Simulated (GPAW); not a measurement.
# Near-edge structure at the F K edge of KAgF3 (Cmmm), part 4 of 4

How do site, polarisation and core hole shape the F K edge of KAgF3 (Cmmm)?

GPAW 26.7.0; X-ray absorption from dipole matrix elements to empty bands, plane-wave PAW PBE.

So far. Step 6 (Spectrum with XCH, F atom 3): Main maxima below 24 eV (height): 0.1 eV (0.60), 6.3 eV (2.20) and 17.3 eV (1.56).  Step 6 (Spectrum with XCH, F atom 3): The total-energy difference is 691.78 eV. One term is added: -9.97 eV, since the hole is spin-paired here and a spin-polarised one costs that much less in the free atom (computed apart). The photon energy is then 681.81 eV. The functional leaves an error of a few eV in such absolute values.

### Step 7. Spectrum with XCH, F atom 4 (continued)

The F K spectrum, F atom 4, excited-electron core hole (neutral cell) (energy from the lowest empty level; intensity scaled to a mean of 1 over the first 20 eV; polarised curves are means over the symmetry-equivalent atoms):

| E (eV) | isotropic | ε ∥ x | ε ∥ y | ε ∥ z |
| --- | --- | --- | --- | --- |
| -2.0 | 0.00 | 0.00 | 0.00 | 0.00 |
| -1.0 | 0.00 | 0.00 | 0.00 | 0.00 |
| 0.0 | 0.14 | 0.20 | 0.21 | 0.00 |
| 1.0 | 0.01 | 0.02 | 0.02 | 0.00 |
| 2.0 | 0.04 | 0.04 | 0.05 | 0.02 |
| 3.0 | 0.21 | 0.24 | 0.25 | 0.12 |
| 4.0 | 0.66 | 0.79 | 0.83 | 0.34 |
| 5.0 | 1.55 | 1.75 | 1.87 | 1.03 |
| 6.0 | 2.24 | 2.02 | 2.10 | 2.59 |
| 7.0 | 1.97 | 1.85 | 1.90 | 2.16 |
| 8.0 | 1.59 | 1.75 | 1.71 | 1.31 |
| 9.0 | 1.24 | 1.43 | 1.32 | 0.98 |
| 10.0 | 1.12 | 1.25 | 1.17 | 0.95 |
| 11.0 | 1.08 | 1.19 | 1.12 | 0.94 |
| 12.0 | 0.88 | 0.91 | 0.89 | 0.85 |
| 13.0 | 0.55 | 0.59 | 0.58 | 0.47 |
| 14.0 | 0.42 | 0.45 | 0.45 | 0.36 |
| 15.0 | 0.58 | 0.55 | 0.55 | 0.62 |
| 16.0 | 1.04 | 0.93 | 0.93 | 1.26 |
| 17.0 | 1.50 | 1.24 | 1.23 | 2.03 |
| 18.0 | 1.58 | 1.23 | 1.20 | 2.30 |
| 19.0 | 1.22 | 0.94 | 0.92 | 1.78 |
| 20.0 | 0.81 | 0.67 | 0.69 | 1.08 |
| 21.0 | 0.68 | 0.62 | 0.68 | 0.73 |
| 22.0 | 0.79 | 0.80 | 0.88 | 0.70 |
| 23.0 | 1.00 | 1.06 | 1.15 | 0.80 |
| 24.0 | 1.22 | 1.31 | 1.38 | 0.96 |
| 25.0 | 1.40 | 1.50 | 1.54 | 1.15 |
| 26.0 | 1.51 | 1.60 | 1.61 | 1.31 |
| 27.0 | 1.55 | 1.63 | 1.63 | 1.39 |
| 28.0 | 1.59 | 1.66 | 1.66 | 1.44 |
| 29.0 | 1.65 | 1.73 | 1.73 | 1.51 |
| 30.0 | 1.72 | 1.80 | 1.78 | 1.57 |
| 31.0 | 1.69 | 1.80 | 1.74 | 1.52 |
| 32.0 | 1.54 | 1.68 | 1.58 | 1.36 |

Main maxima below 24 eV (height): 0.1 eV (0.14), 6.0 eV (2.24) and 17.7 eV (1.61). 

The total-energy difference is 691.24 eV. With the free-atom term of -9.97 eV for this edge, the photon energy is 681.27 eV.

### Step 8. With and without the hole

Both curves are counted from their own zero, so only the shift of weight within the empty states shows.

| E (eV) | no hole | XCH |
| --- | --- | --- |
| -2.0 | 0.00 | 0.00 |
| -1.0 | 0.01 | 0.01 |
| 0.0 | 1.58 | 0.59 |
| 1.0 | 0.85 | 0.04 |
| 2.0 | 0.00 | 0.03 |
| 3.0 | 0.03 | 0.19 |
| 4.0 | 0.17 | 0.56 |
| 5.0 | 0.54 | 1.47 |
| 6.0 | 0.99 | 2.13 |
| 7.0 | 1.33 | 1.91 |
| 8.0 | 1.75 | 1.56 |
| 9.0 | 2.13 | 1.43 |
| 10.0 | 1.57 | 1.11 |
| 11.0 | 1.28 | 0.93 |
| 12.0 | 1.24 | 0.89 |
| 13.0 | 1.24 | 0.63 |
| 14.0 | 0.91 | 0.50 |
| 15.0 | 0.58 | 0.72 |
| 16.0 | 0.54 | 1.21 |
| 17.0 | 0.79 | 1.54 |
| 18.0 | 1.13 | 1.44 |
| 19.0 | 1.26 | 1.04 |
| 20.0 | 1.07 | 0.70 |
| 21.0 | 0.76 | 0.59 |
| 22.0 | 0.55 | 0.70 |
| 23.0 | 0.53 | 0.93 |
| 24.0 | 0.64 | 1.20 |
| 25.0 | 0.81 | 1.40 |
| 26.0 | 0.96 | 1.48 |
| 27.0 | 1.05 | 1.46 |
| 28.0 | 1.08 | 1.45 |
| 29.0 | 1.09 | 1.50 |
| 30.0 | 1.13 | 1.58 |
| 31.0 | 1.20 | 1.62 |
| 32.0 | 1.27 | 1.59 |

With each curve scaled to its own mean, the area from −2 to 6 eV with the hole is 3.8 against 3.7, and the centre of weight from −1 to 20 eV moves by +0.4 eV (first and strongest maxima below 20 eV: 0.4 eV (2.24), 8.9 eV (2.13) and 12.6 eV (1.27) without the hole, 0.1 eV (0.60), 6.3 eV (2.20) and 17.3 eV (1.56) with it); the shape changes all the same, by 53 % r.m.s.

### Step 9. The sites side by side

```
atom                                surroundings  onset shift (eV)  energy of the highest intensity below 16 eV
   3  2 Ag at 2.08 Å (linear, site symmetry mmm)             +0.00                                          6.3
   4  2 Ag at 2.20 Å (linear, site symmetry 2/m)             -0.54                                          6.0
```

On one energy scale, from the first site's zero:

```
E (eV)  atom 3  atom 4
  -2.0    0.00    0.00
  -1.0    0.01    0.05
   0.0    0.59    0.08
   1.0    0.04    0.01
   2.0    0.03    0.12
   3.0    0.19    0.36
   4.0    0.56    1.10
   5.0    1.47    2.06
   6.0    2.13    2.09
   7.0    1.91    1.80
   8.0    1.56    1.36
   9.0    1.43    1.17
  10.0    1.11    1.09
  11.0    0.93    1.02
  12.0    0.89    0.68
  13.0    0.63    0.45
  14.0    0.50    0.46
  15.0    0.72    0.80
  16.0    1.21    1.31
  17.0    1.54    1.60
  18.0    1.44    1.41
  19.0    1.04    0.97
  20.0    0.70    0.70
  21.0    0.59    0.72
  22.0    0.70    0.90
  23.0    0.93    1.12
  24.0    1.20    1.32
  25.0    1.40    1.47
  26.0    1.48    1.54
  27.0    1.46    1.57
  28.0    1.45    1.62
  29.0    1.50    1.69
  30.0    1.58    1.72
  31.0    1.62    1.62
  32.0    1.59    1.41
```

### Step 10. Results

```yaml
absorber_and_edge: F K, atom 3 of the ground-state input (counted from 1)
surroundings: 2 Ag at 2.08 Å (linear, site symmetry mmm)
highest_intensity_below_16_ev: 6.3 eV above the zero, height 2.20
photon_energy_of_the_zero_with_the_added_terms: 681.8 eV (raw 691.8 eV; uncertain by a few eV)
```

**Reading.** The F K edge of atom 3, with 2 Ag at 2.08 Å (linear, site symmetry mmm), has its highest intensity of the first 16 eV at 6.3 eV above the zero, near 688 eV in photon energy (uncertain by a few eV), 2.2 times the mean level of the first 20 eV (Gaussian full width 0.9 eV up to 4 eV, rising linearly to 3.5 eV at 25 eV). The F K spectra of the 2 sites differ in shape by up to 12 % r.m.s. after the best shift, and their zeros spread over 0.54 eV. With each curve scaled to its own mean, the area from −2 to 6 eV with the hole is 3.8 against 3.7, and the centre of weight from −1 to 20 eV moves by +0.4 eV (first and strongest maxima below 20 eV: 0.4 eV (2.24), 8.9 eV (2.13) and 12.6 eV (1.27) without the hole, 0.1 eV (0.60), 6.3 eV (2.20) and 17.3 eV (1.56) with it); the shape changes all the same, by 53 % r.m.s. At the F K edge of atom 3 polarisation matters most near 4.9 eV, where the curves differ by 2.2 on this scale. 1 further run of this session is left out of this account as redundant. The primitive cell holds an odd number of electrons, so a spin-paired run has to come out metallic; that is right for a metal, but some such compounds are magnetic or distorted insulators. The holes are only 6.1 Å apart, so the shape is probably not converged with cell size; no larger cell was run here. The mesh is coarse (0.29 Å⁻¹ between points), so small maxima may be mesh ripples. Lifetime broadening is put in by hand, and intensities beyond about 20 eV depend on it and on the partial waves. The structure is a published determination, not relaxed.

What the underlying runs cost (GPAW, core-level spectrum, PBE, KAgF3, cutoff 500 eV), all on 4 MPI ranks of Intel Xeon Platinum 8488C (Sapphire Rapids), shared host:

| atoms | k-mesh | spectrum's k-mesh | empty bands | core hole | runs | wall time |
| --- | --- | --- | --- | --- | --- | --- |
| 5 | 8×8×8 | 5×5×6 | 51 | – | 1 | 33 s |
| 10 | 4×4×4 | 5×5×5 | 99 | XCH | 2 | 66 to 89 s each |

[Banner, clock and machine lines of the logs are left out without a mark of their own.]

[Logs are printed without paths, hosts, clocks, repeated set-up lines and the standing remarks that a program may print on its own settings, such as how far it seeks lower states.]

[Hosts, paths, dates, database ids (printed as entryN), source tags and the programs' standing remarks are cut or masked in the printed files.]

[Lists of maxima count a maximum above −3 eV only where it reaches 4 % of the highest in the window and stands out from its surroundings by 2 % of it (1.5 % where it reaches 55 %); shoulders and weaker maxima are passed over, and of the rest the first, up to two pre-edge ones and the few strongest are named.]
